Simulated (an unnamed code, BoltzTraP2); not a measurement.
**Band extrema and thermoelectric coefficients of MgTe**

Aim: where do the bands of MgTe have their extrema, how heavy are electrons and holes, and what Seebeck coefficient follows?

Method: DFT LDA, scalar-relativistic, plane waves, PAW, in the unnamed code.

## (1) The structure

Symmetry: Fm-3m, No. 225, cubic system. Conventional cell: a = 5.945 Å, b = 5.945 Å, c = 5.945 Å, α = 90.00°, β = 90.00°, γ = 90.00°. Nearest to Mg lie 6 Te at 2.97 Å. Nearest to Te lie 6 Mg at 2.97 Å. Farther neighbours and most contacts between anions are not listed.

As a file:

```cif
data_structure
_symmetry_space_group_name_H-M 'Fm-3m'
_symmetry_Int_Tables_number 225
_cell_length_a 5.9448
_cell_length_b 5.9448
_cell_length_c 5.9448
_cell_angle_alpha 90.000
_cell_angle_beta 90.000
_cell_angle_gamma 90.000
_cell_volume 210.09
loop_
_atom_site_label
_atom_site_type_symbol
_atom_site_symmetry_multiplicity
_atom_site_Wyckoff_symbol
_atom_site_fract_x
_atom_site_fract_y
_atom_site_fract_z
_atom_site_occupancy
Mg1 Mg 4 a 0.00000 0.00000 0.00000 1
Te1 Te 4 b 0.50000 0.00000 0.00000 1
```

## (2) A first look on a coarse mesh

A cheap first run: it tells metal from semiconductor and sets the mesh and the occupations of what follows.

Contents of input.yaml:

```yaml
crystal:
  lattice:
    - [0.0, 2.972395, 2.972395]
    - [2.972395, 0.0, 2.972395]
    - [2.972395, 2.972395, 0.0]
  atoms:
    - { symbol: Mg, position: [0.0, 0.0, 0.0] }
    - { symbol: Te, position: [0.5, 0.5, 0.5] }
kpoints:
  mp_grid: { grid: [6, 6, 6] }
hamiltonian:
  xc: lda
scf:
  occupations: { method: gaussian, width: 0.1 }
output:
  forces: true
  stress: true
  eigenvalues: true
```

Run with:

```
> dft run input.yaml --threads 2 --pin off --max-ram 5120MiB --backend cpu --events-out ev --progress --plain --runs-dir out
```

Numbers of over 12 decimals in the logs are rounded to 6 here.

The log of the run:

```text
Engine: dft, x86_64-unknown-linux-gnu
Pseudopotentials: kind: paw
Pseudopotential: Mg, paw, valence charge 10, recommended cutoff 420 eV (normal), Mg.paw
Pseudopotential: Te, paw, valence charge 16, recommended cutoff 420 eV (normal), Te.paw
Functional definition: SPW92
  exchange = slater_x
  correlation = pw_c
Crystal: 2 atoms, lattice volume = 52.523 Å³
Basis set: ecut = 420 eV, 965 PW (Γ)
Bands: 17, of which v1, the nominal top of the filled ones, is band 13 counted from 1 (12 counted from 0)
Symmetry: 48 space group operations
Space group: Fm-3m (ITA 225), of the structure as read, at distance tolerance 3.7e-5 Å
k-points: 16 of 216
Non-local potential: Mg, projectors of the file, l = 0: 3, l = 1: 2, l = 2: 1
Non-local potential: Te, projectors of the file, l = 0: 2, l = 1: 2, l = 2: 2, l = 3: 2
PAW form: soft (Blöchl's): semilocal exchange-correlation on the pseudo side does not see the compensation charge
PAW frozen core: Mg, regenerated for the run's functional, and the local potential with it (the file was generated under x = pbe(κ = 0.804, μ = 0.219515), c = pbe(β = 0.066725))
PAW frozen core: Te, regenerated for the run's functional, and the local potential with it (the file was generated under x = pbe(κ = 0.804, μ = 0.219515), c = pbe(β = 0.066725))
PAW one-centre angular grid: Mg, 110 points (default); XC on 64 Gauss nodes
PAW one-centre angular grid: Te, 590 points (default); XC on 64 Gauss nodes
Initial density: superposition of atomic densities (neutral atoms: chi_scale 0, normalization atom), corrected by the library's trained network
Initial wavefunctions: pseudopotential atomic-orbital guess
Functional: x = slater, c = lda
SCF iter   1: F=—  HF=-8730.475066 eV  |F-HF|=—  |Δ(HF+E_count)|=         —  Δρ=5.17e-3  dr2=4.79e-3  ethr=1.77e-3  ⟨swp⟩=5.4  Hψ=1401  notcnv=0
preconditioner: auto → none  [insulator: Δε(μ)=0.352 eV  Ē_g=9.502 eV  σ=0.100 eV  W_gap=0.99  n_scr=14 (ndim 8)  ℏωp=14.5 eV  f_vac=0.000  D(μ)=0.01/eV (n_scr^D=0)  ε∞_Penn≈3.3]
SCF iter   2: F=—  HF=-8730.469439 eV  |F-HF|=—  |Δ(HF+E_count)|=   5.63e-3  Δρ=2.17e-3  dr2=1.02e-3  ethr=1.84e-5  ⟨swp⟩=2.1  Hψ=576  notcnv=0
SCF iter   3: F=—  HF=-8730.469155 eV  |F-HF|=—  |Δ(HF+E_count)|=   2.84e-4  Δρ=4.80e-4  dr2=1.90e-4  ethr=3.94e-6  ⟨swp⟩=2.0  Hψ=480  notcnv=0
SCF iter   4: F=—  HF=-8730.469064 eV  |F-HF|=—  |Δ(HF+E_count)|=   9.08e-5  Δρ=1.80e-4  dr2=1.00e-5  ethr=7.29e-7  ⟨swp⟩=2.0  Hψ=416  notcnv=0
SCF iter   5: F=—  HF=-8730.469064 eV  |F-HF|=—  |Δ(HF+E_count)|=   6.81e-7  Δρ=4.77e-5  dr2=1.52e-6  ethr=3.87e-8  ⟨swp⟩=2.0  Hψ=464  notcnv=0
SCF iter   6: F=-8730.469062 eV  HF=-8730.469063 eV  |F-HF|=4.47e-8  |Δ(HF+E_count)|=   9.61e-7  Δρ=7.12e-6  dr2=3.99e-8  ethr=3.85e-10  ⟨swp⟩=3.9  Hψ=1218  notcnv=0
SCF 1 converged in 6 iterations: F = -8730.469062 eV  dr2 = 3.99e-8
  greatest PAW one-centre occupation: 1.000 electrons in one spin orbital (limit 2), on the Mg atom at site 0 (counted from 0), in its partial waves of l = 0
SCF converged after 6 iterations
Free energy (F): -8730.469062 eV
Harris-Foulkes:  -8730.469063 eV  (|F-HF|=4.47e-8)
Internal energy: -8730.468996 eV  (E = F + TS)
E sigma→0 (E₀):  -8730.469029 eV
Entropy (-TS):   -0.000067 eV (-0.033 meV/atom)
Fermi energy:    7.606826 eV
--- Per-component energies (eV) ---
  E_band       = -604.783502
  E_kinetic    = 258.755499
  E_local      = -2795.467561  (includes V_loc(G=0)·N_el)
  E_nonlocal   = -208.040715
  E_hartree    = 1348.301109
  E_xc         = -153.155244
  E_vxc        = -142.996249  (∫ρ·V_xc dr)
  E_paw        = -4782.563021  (= ΣΔE_a)
  E_vpaw       = -413.648263  (= ΣTr[D̂ρ^β])
  E_aug_tail   = -0.000245  (compensation charges beyond the density's cutoff)
  E_ewald      = -2399.127958
  E_core_change = 0.829141  (= ΣΔE_core)
  E_smearing   = -0.000067  (= −TS)
  E_closure    = -0.000000  (closes the sum)
  Σ components = -8730.469062   (vs F -8730.469062, Δ=0.00e0)
--- Forces (eV/Å), atoms counted from 1 ---
  atom   1  Mg    -0.00000000     0.00000000     0.00000000
  atom   2  Te     0.00000000    -0.00000000    -0.00000000
  max |Σ_I F_I| component: 2.54e-29 eV/Å
--- Stress (GPa, compression-positive) ---
       -2.355306      -0.000000       0.000000
        0.000000      -2.355306      -0.000000
        0.000000       0.000000      -2.355306
  P = ⅓ Tr σ = -2.3553 GPa (-23.553 kbar)
--- Band table (eV; the first three rows and the last of 16) ---
  k-point 0: bands = [... 9 lower, -4.0583, 7.4288, 7.4288, 7.4288, 9.4315, 13.4773, 13.4773, 13.4773]
  k-point 1: bands = [... 9 lower, -3.8347, 5.5945, 7.2806, 7.2806, 10.6259, 13.3614, 13.4230, 13.4230]
  k-point 2: bands = [... 9 lower, -3.2906, 3.4859, 7.0319, 7.0319, 10.6808, 12.2823, 12.2823, 13.7183]
  k-point 15: bands = [... 9 lower, -2.5806, 3.7457, 4.7946, 4.8467, 9.6571, 12.2136, 13.8282, 15.7072]
```

The job ended after 0.55 s (2 threads of Intel Xeon Platinum 8375C at 2.90GHz (Ice Lake), shared host; peak memory 0.35 GiB).

The column dr2 measures how far the density is from self-consistency, as an energy; F and HF (Harris–Foulkes) agree once it is small.

Numbers from this step:

* free energy: -8730.4691 eV
* pressure: -2.355 GPa
* energy per atom: -4365.2345 eV
* volume per atom: 26.26 Å³
* VBM k: 0, 0, 0
* CBM k: 0, -0.5, -0.5
* gap on the ground-state mesh: 0.3557 eV
* direct gap on the ground-state mesh: 2.003 eV

The cell starts stretched (-2.4 GPa), and the mesh shows a gap of 0.36 eV.

## (3) Relaxing the structure

Gaps and masses hang on the geometry, which is therefore relaxed at this level first.

input.yaml, the sections that differ from step 2:

```yaml
kpoints:
  mp_grid: { grid: [10, 10, 10] }
scf:
  occupations: { method: gaussian, width: 0.02 }
output:
  forces: true
  stress: true
  eigenvalues: true
  write_density: true
  write_potential: true
  elf: true
  volumetric_format: npy
relax:
  adjacent_minimum: "off"
  f_tol: 0.005
  max_steps: 80
  cell: { stress_tol: 0.05 }
# crystal, hamiltonian: as in step 2
```

The log of the run:

```text
[...]
Crystal: 2 atoms, lattice volume = 52.523 Å³
Basis set: ecut = 420 eV, 965 PW (Γ)
Bands: 17, of which v1, the nominal top of the filled ones, is band 13 counted from 1 (12 counted from 0)
Symmetry: 48 space group operations
[...]
k-points: 47 of 1000
[...]
SCF iter   1: F=—  HF=-8730.485151 eV  |F-HF|=—  |Δ(HF+E_count)|=         —  Δρ=5.22e-3  dr2=5.18e-3  ethr=1.77e-3  ⟨swp⟩=6.0  Hψ=4239  notcnv=0
[...]
SCF iter   6: F=-8730.479129 eV  HF=-8730.479129 eV  |F-HF|=5.32e-9  |Δ(HF+E_count)|=   3.46e-7  Δρ=3.27e-6  dr2=7.56e-9  ethr=3.85e-10  ⟨swp⟩=10.6  Hψ=6180  notcnv=0
SCF 1 converged in 6 iterations: F = -8730.479129 eV  dr2 = 7.56e-9
[...]
relax step   1: F+E_penalty+E_count = -8730.47912928 eV  Δ(F+E_penalty+E_count) = +0.000e0 eV  max|allowed force component| = 1.734e-29 eV/Å  Δτ_max = 0.0000 Å  P = -2.405 GPa  Ω = 52.523 Å³  (6 SCF iters, dr2 threshold 1.00e-7 eV, accepted)
Crystal: 2 atoms, lattice volume = 49.126 Å³
Basis set: ecut = 420 eV, 941 PW (Γ)
[...]
iter 1 solved again at ethr=6.52e-6 eV; its pass at ethr=3.10e-3 eV (dr2=1.70e-3 eV) is discarded
[...]
SCF iter   5: F=-8730.497602 eV  HF=-8730.497602 eV  |F-HF|=1.82e-9  |Δ(HF+E_count)|=   1.06e-8  Δρ=6.40e-6  dr2=1.25e-8  ethr=7.69e-10  ⟨swp⟩=10.8  Hψ=6393  notcnv=0
SCF 2 converged in 5 iterations: F = -8730.497602 eV  dr2 = 1.25e-8
relax step   2: F+E_penalty+E_count = -8730.49760246 eV  Δ(F+E_penalty+E_count) = -1.847e-2 eV  max|allowed force component| = 9.664e-30 eV/Å  Δτ_max = 0.0000 Å  P = +0.905 GPa  Ω = 49.126 Å³  energy of the carried Pulay correction = +4.960e-4 eV  (5 SCF iters, dr2 threshold 2.00e-7 eV, accepted)
Crystal: 2 atoms, lattice volume = 50.011 Å³
[...]
SCF iter   4: F=-8730.499725 eV  HF=-8730.499725 eV  |F-HF|=3.09e-9  |Δ(HF+E_count)|=   3.07e-7  Δρ=7.65e-6  dr2=2.06e-8  ethr=7.69e-10  ⟨swp⟩=11.3  Hψ=6563  notcnv=0
SCF 3 converged in 4 iterations: F = -8730.499725 eV  dr2 = 2.06e-8
relax step   3: F+E_penalty+E_count = -8730.49972476 eV  Δ(F+E_penalty+E_count) = -2.122e-3 eV  max|allowed force component| = 7.836e-30 eV/Å  Δτ_max = 0.0000 Å  P = -0.073 GPa  Ω = 50.011 Å³  energy of the carried Pulay correction = +3.636e-4 eV  (4 SCF iters, dr2 threshold 2.00e-7 eV, accepted)
[...]
relax step   4: F+E_penalty+E_count = -8730.49975063 eV  Δ(F+E_penalty+E_count) = -2.588e-5 eV  max|allowed force component| = 4.996e-30 eV/Å  Δτ_max = 0.0000 Å  P = -0.002 GPa  Ω = 49.943 Å³  energy of the carried Pulay correction = +3.736e-4 eV  (3 SCF iters, dr2 threshold 1.35e-8 eV, accepted)
[...]
SCF iter   1: F=—  HF=-8730.499384 eV  |F-HF|=—  |Δ(HF+E_count)|=         —  Δρ=4.31e-5  dr2=1.50e-7  ethr=5.19e-7  ⟨swp⟩=3.0  Hψ=6413  notcnv=0
eigensolver tolerance schedule: the retry pair's looser diagonalisation over-reported the residual by 898.79 of it (diagonalisation noise at 0.18 of the residual, at the tolerance the schedule requests for it); recorded, not acted on — ethr = c·dr2/N_el stays at c = 1.0e-1
[...]
SCF iter   2: F=—  HF=-8730.499382 eV  |F-HF|=—  |Δ(HF+E_count)|=   1.08e-6  Δρ=1.98e-5  dr2=4.38e-8  ethr=5.77e-10  ⟨swp⟩=3.1  Hψ=1630  notcnv=0
[...]
SCF iter   5: F=-8730.499382 eV  HF=-8730.499382 eV  |F-HF|=5.46e-12  |Δ(HF+E_count)|=  7.28e-12  Δρ=7.91e-8  dr2=4.87e-12  ethr=1.00e-12  ⟨swp⟩=5.0  Hψ=4157  notcnv=0
SCF 5 converged in 5 iterations: F = -8730.499382 eV  dr2 = 4.87e-12
relax step   5: F+E_penalty+E_count = -8730.49938249 eV  Δ(F+E_penalty+E_count) = +3.681e-4 eV  max|allowed force component| = 6.607e-30 eV/Å  Δτ_max = 0.0000 Å  P = -0.003 GPa  Ω = 49.943 Å³  stress off target by 3.27e-3 GPa  SCF on the basis re-selected at this cell (its energy is not comparable with the rows above)  (5 SCF iters)
basis re-selected at this cell: Δ(F+E_penalty+E_count) = +3.681e-4 eV, ΔP = -0.001 GPa vs the last step (what re-selecting the basis moved, of the pressure what is left beyond the Pulay correction that the steps carried, after the strain that the cell walked since its last selection, with what the two solves' SCF thresholds leave and, on support functions, any second-order correction that the steps lacked; it is no m [...]
SCF converged after 5 iterations
Free energy (F): -8730.499382 eV
[...]
Internal energy: -8730.499382 eV  (E = F + TS)
E sigma→0 (E₀):  -8730.499382 eV
Fermi energy:    8.284307 eV
[...]
--- Stress (GPa, compression-positive) ---
       -0.003270      -0.000000       0.000000
       -0.000000      -0.003270      -0.000000
       -0.000000      -0.000000      -0.003270
  P = ⅓ Tr σ = -0.0033 GPa (-0.033 kbar)
--- Band table (eV; the first three rows and the last of 47) ---
  k-point 0: bands = [... 9 lower, -3.6895, 8.0893, 8.0893, 8.0893, 10.4235, 14.1030, 14.1030, 14.1030]
  k-point 1: bands = [... 9 lower, -3.5998, 7.1793, 8.0230, 8.0230, 11.1058, 13.9363, 14.2666, 14.2666]
  k-point 2: bands = [... 9 lower, -3.3447, 5.6943, 7.8653, 7.8653, 11.5979, 13.8782, 13.8782, 14.3736]
  k-point 46: bands = [... 9 lower, -2.0357, 4.3255, 5.0014, 5.2393, 10.9623, 13.4659, 13.9817, 15.6995]
--- Relaxed structure (4 steps of the walk, 4 accepted, 1 SCFs on fresh bases) ---
  F+E_penalty+E_count = -8730.49938249 eV   max|allowed force component| = 6.607e-30 eV/Å   (the final SCF, on the basis selected at the relaxed cell)
  cell:  # Å, volume = 49.9431 Å³
    - [0, 2.922907, 2.922907]
    - [2.922907, 0, 2.922907]
    - [2.922907, 2.922907, 0]
  atoms:
    - { symbol: Mg, position: [0, 0, 0] }
    - { symbol: Te, position: [0.5, 0.5, 0.5] }
```

The job ended after 4.8 s (2 threads; peak memory 0.41 GiB).

Relaxation path:

```
step  energy less that of the first step (eV)  largest force component (eV/Å)  pressure (GPa)  volume (Å³)
   1                                   0.0000                          0.0000           -2.40        52.52
   2                                  -0.0185                          0.0000            0.91        49.13
   3                                  -0.0206                          0.0000           -0.07        50.01
   4                                  -0.0206                          0.0000            0.00        49.94
  5*                                  -0.0203                          0.0000            0.00        49.94
```

Relaxation steps marked * repeat the geometry before them on a plane-wave basis chosen anew for their cell, so energy and pressure can jump there.

Forces are held to the 48 operations that the run works with; a distortion that breaks them can't arise in this run.

```
conventional cell, symmetrised  before  after  change
                         a (Å)   5.945  5.846  -1.7 %
                         b (Å)   5.945  5.846  -1.7 %
                         c (Å)   5.945  5.846  -1.7 %
              volume (Å³/atom)   26.26  24.97  -4.9 %
```

The relaxed structure:

```xyz
2
Lattice="0.0000 2.9229 2.9229 2.9229 0.0000 2.9229 2.9229 2.9229 0.0000" Properties=species:S:1:pos:R:3 pbc="T T T"
Mg    0.0000    0.0000    0.0000
Te    2.9229    2.9229    2.9229
```

Numbers from this step:

```yaml
free_energy: -8730.4994 eV
pressure: -0.003270 GPa
energy_per_atom: -4365.2497 eV
volume_per_atom: 24.97 Å³
gap_on_the_ground_state_mesh: 0.3900 eV
direct_gap_on_the_ground_state_mesh: 2.333 eV
```

ELF in the ac plane of the conventional cell at fractional y = 0.000, with atoms of Mg and Te within 0.2 Å of it. It is the smooth field of the valence electrons, not physical close to the nuclei.

Values, 16 rows by 16 columns, each cell a mean:
```
0.35 0.34 0.11 0.41 0.73 0.60 0.34 0.09 0.06 0.20 0.50 0.70 0.62 0.16 0.23 0.36
0.27 0.14 0.08 0.35 0.64 0.63 0.49 0.34 0.30 0.43 0.58 0.68 0.50 0.16 0.09 0.23
0.15 0.16 0.17 0.22 0.42 0.61 0.63 0.60 0.59 0.62 0.65 0.53 0.28 0.17 0.16 0.16
0.63 0.57 0.39 0.20 0.21 0.42 0.64 0.73 0.74 0.70 0.53 0.28 0.16 0.28 0.50 0.62
0.70 0.69 0.61 0.39 0.20 0.22 0.35 0.41 0.40 0.38 0.26 0.17 0.28 0.53 0.68 0.70
0.48 0.54 0.62 0.61 0.39 0.17 0.08 0.11 0.13 0.09 0.11 0.26 0.53 0.65 0.58 0.50
0.15 0.32 0.54 0.69 0.57 0.16 0.14 0.34 0.36 0.25 0.09 0.38 0.70 0.62 0.43 0.20
0.06 0.15 0.48 0.70 0.63 0.15 0.27 0.35 0.27 0.36 0.13 0.40 0.74 0.59 0.30 0.06
0.06 0.20 0.50 0.70 0.62 0.16 0.23 0.36 0.35 0.34 0.11 0.41 0.73 0.60 0.34 0.09
0.30 0.43 0.58 0.68 0.50 0.16 0.09 0.23 0.27 0.14 0.08 0.35 0.64 0.63 0.49 0.34
0.59 0.62 0.65 0.53 0.28 0.17 0.16 0.16 0.15 0.16 0.17 0.22 0.42 0.61 0.63 0.60
0.74 0.70 0.53 0.28 0.16 0.28 0.50 0.62 0.63 0.57 0.39 0.20 0.21 0.42 0.64 0.73
0.40 0.38 0.26 0.17 0.28 0.53 0.68 0.70 0.70 0.69 0.61 0.39 0.20 0.22 0.35 0.41
0.13 0.09 0.11 0.26 0.53 0.65 0.58 0.50 0.48 0.54 0.62 0.61 0.39 0.17 0.08 0.11
0.36 0.25 0.09 0.38 0.70 0.62 0.43 0.20 0.15 0.32 0.54 0.69 0.57 0.16 0.14 0.34
0.27 0.36 0.13 0.40 0.74 0.59 0.30 0.06 0.06 0.15 0.48 0.70 0.63 0.15 0.27 0.35
```
Columns run along a (5.8 Å), rows up along c (5.8 Å), edges of the conventional cell, whose origin can differ from the input's. Atoms in or near the plane, at fractional coordinates: Mg at (0.00, 0.00), Mg at (0.50, 0.50), Te at (0.50, 0.00), Te at (0.00, 0.50).

Electrostatic potential energy in the ac plane of the conventional cell at fractional y = 0.000, with atoms of Mg and Te within 0.2 Å of it. With pseudopotentials it is smooth inside the atoms' cores, unlike the true potential.

Values in eV, 16 rows by 16 columns, each cell a mean:
```
-59 -34  -3   6   7  -5   1  45  53  21  -8   3   8   3 -17 -53
-22  -8   3   8   9   2  -8   1   7  -6  -4   7   9   6  -2 -17
  2   4   8  10  11   8   2  -5  -6  -2   6  10  11   9   6   3
  7   8  10  11  11  11   9   7   6   8  10  11  11  11   9   8
  2   5   9  11  11  10   8   6   6   7   9  11  11  10   7   3
 -8  -7   2   9  10   8   3  -3  -5   1   6   9  10   6  -4  -8
 30   4  -7   5   8   4  -8 -34 -42 -19   1   7   8  -2  -6  21
 57  30  -8   2   7   2 -22 -59 -62 -42  -5   6   6  -6   7  53
 53  21  -8   3   8   3 -17 -53 -59 -34  -3   6   7  -5   1  45
  7  -6  -4   7   9   6  -2 -17 -22  -8   3   8   9   2  -8   1
 -6  -2   6  10  11   9   6   3   2   4   8  10  11   8   2  -5
  6   8  10  11  11  11   9   8   7   8  10  11  11  11   9   7
  6   7   9  11  11  10   7   3   2   5   9  11  11  10   8   6
 -5   1   6   9  10   6  -4  -8  -8  -7   2   9  10   8   3  -3
-42 -19   1   7   8  -2  -6  21  30   4  -7   5   8   4  -8 -34
-62 -42  -5   6   6  -6   7  53  57  30  -8   2   7   2 -22 -59
```
Columns run along a (5.8 Å; values clipped at the 3rd and 97th percentile), rows up along c (5.8 Å), edges of the conventional cell, whose origin can differ from the input's. Atoms in or near the plane, at fractional coordinates: Mg at (0.00, 0.00), Mg at (0.50, 0.50), Te at (0.50, 0.00), Te at (0.00, 0.50).

Valence density in the ac plane of the conventional cell at fractional y = 0.000, with atoms of Mg and Te within 0.2 Å of it. It is the smooth field of the valence electrons, not physical close to the nuclei.

Values in e/Å³, 16 rows by 16 columns, each cell a mean:
```
16  4  0  0  0  1  3 10 12  5  1  0  0  0  1 11
 2  0  0  0  0  0  1  3  4  2  1  0  0  0  0  1
 0  0  0  0  0  0  0  1  1  1  0  0  0  0  0  0
 0  0  0  0  0  0  0  0  0  0  0  0  0  0  0  0
 0  0  0  0  0  0  0  0  0  0  0  0  0  0  0  0
 1  1  0  0  0  0  0  0  0  0  0  0  0  0  1  1
 7  3  1  0  0  0  0  4  6  2  0  0  0  1  2  5
15  7  1  0  0  0  2 16 23  6  0  0  0  1  4 12
12  5  1  0  0  0  1 11 16  4  0  0  0  1  3 10
 4  2  1  0  0  0  0  1  2  0  0  0  0  0  1  3
 1  1  0  0  0  0  0  0  0  0  0  0  0  0  0  1
 0  0  0  0  0  0  0  0  0  0  0  0  0  0  0  0
 0  0  0  0  0  0  0  0  0  0  0  0  0  0  0  0
 0  0  0  0  0  0  1  1  1  1  0  0  0  0  0  0
 6  2  0  0  0  1  2  5  7  3  1  0  0  0  0  4
23  6  0  0  0  1  4 12 15  7  1  0  0  0  2 16
```
Columns run along a (5.8 Å), rows up along c (5.8 Å), edges of the conventional cell, whose origin can differ from the input's. Atoms in or near the plane, at fractional coordinates: Mg at (0.00, 0.00), Mg at (0.50, 0.50), Te at (0.50, 0.00), Te at (0.00, 0.50).

## (4) Tighter thresholds

The runs that follow take small differences, which need a base closer to rest than an ordinary relaxation gives.

Contents of input.yaml:

```yaml
crystal:
  lattice:
    - [0.0, 2.9229072283, 2.9229072283]
    - [2.9229072283, 0.0, 2.9229072283]
    - [2.9229072283, 2.9229072283, 0.0]
  atoms:
    - { symbol: Mg, position: [0.0, 0.0, 0.0] }
    - { symbol: Te, position: [0.5, 0.5, 0.5] }
kpoints:
  mp_grid: { grid: [10, 10, 10] }
hamiltonian:
  xc: lda
scf:
  occupations: { method: fixed }
output:
  forces: true
  stress: true
  eigenvalues: true
relax:
  adjacent_minimum: "off"
  f_tol: 0.001
  max_steps: 60
  cell: { stress_tol: 0.01 }
```

The log of the run:

```text
[...]
Crystal: 2 atoms, lattice volume = 49.943 Å³
Basis set: ecut = 420 eV, 941 PW (Γ)
Bands: 17, of which v1, the nominal top of the filled ones, is band 13 counted from 1 (12 counted from 0)
Symmetry: 48 space group operations
[...]
k-points: 47 of 1000
[...]
k-point 46: bands = [... 9 lower, -2.0357, 4.3255, 5.0014, 5.2393, 10.9623, 13.4659, 13.9817, 15.6995]
--- Relaxed structure (1 steps of the walk, 1 accepted, 1 SCFs on fresh bases) ---
[...]
cell:  # Å, volume = 49.9431 Å³
    - [0.0, 2.9229072283, 2.9229072283]
    - [2.9229072283, 0.0, 2.9229072283]
    - [2.9229072283, 2.9229072283, 0.0]
  atoms:
    - { symbol: Mg, position: [0.0, 0.0, 0.0] }
    - { symbol: Te, position: [0.5, 0.5, 0.5] }
[key lines of the parts left out:]
SCF converged after 5 iterations
Free energy (F): -8730.499382 eV
Fermi energy:    8.089274 eV
P = ⅓ Tr σ = -0.0033 GPa (-0.033 kbar)
```

The job ended after 2 s (2 threads; peak memory 0.39 GiB; 3.6 s of CPU time).

Little changed from the start: no atom moved by 0.005 Å and no cell edge by 0.1 %.

Numbers from this step:

* pressure: -0.003268 GPa

(Continued in part 2 of 4.)

[Launcher and loader lines and one remark on files are left out of these logs.]

[Logs are printed without paths, hosts, clocks, repeated set-up lines and the standing remarks that a program may print on its own settings, such as how far it seeks lower states.]

[Hosts, paths, dates, database ids (printed as entryN), source tags and the programs' standing remarks are cut or masked in the printed files.]
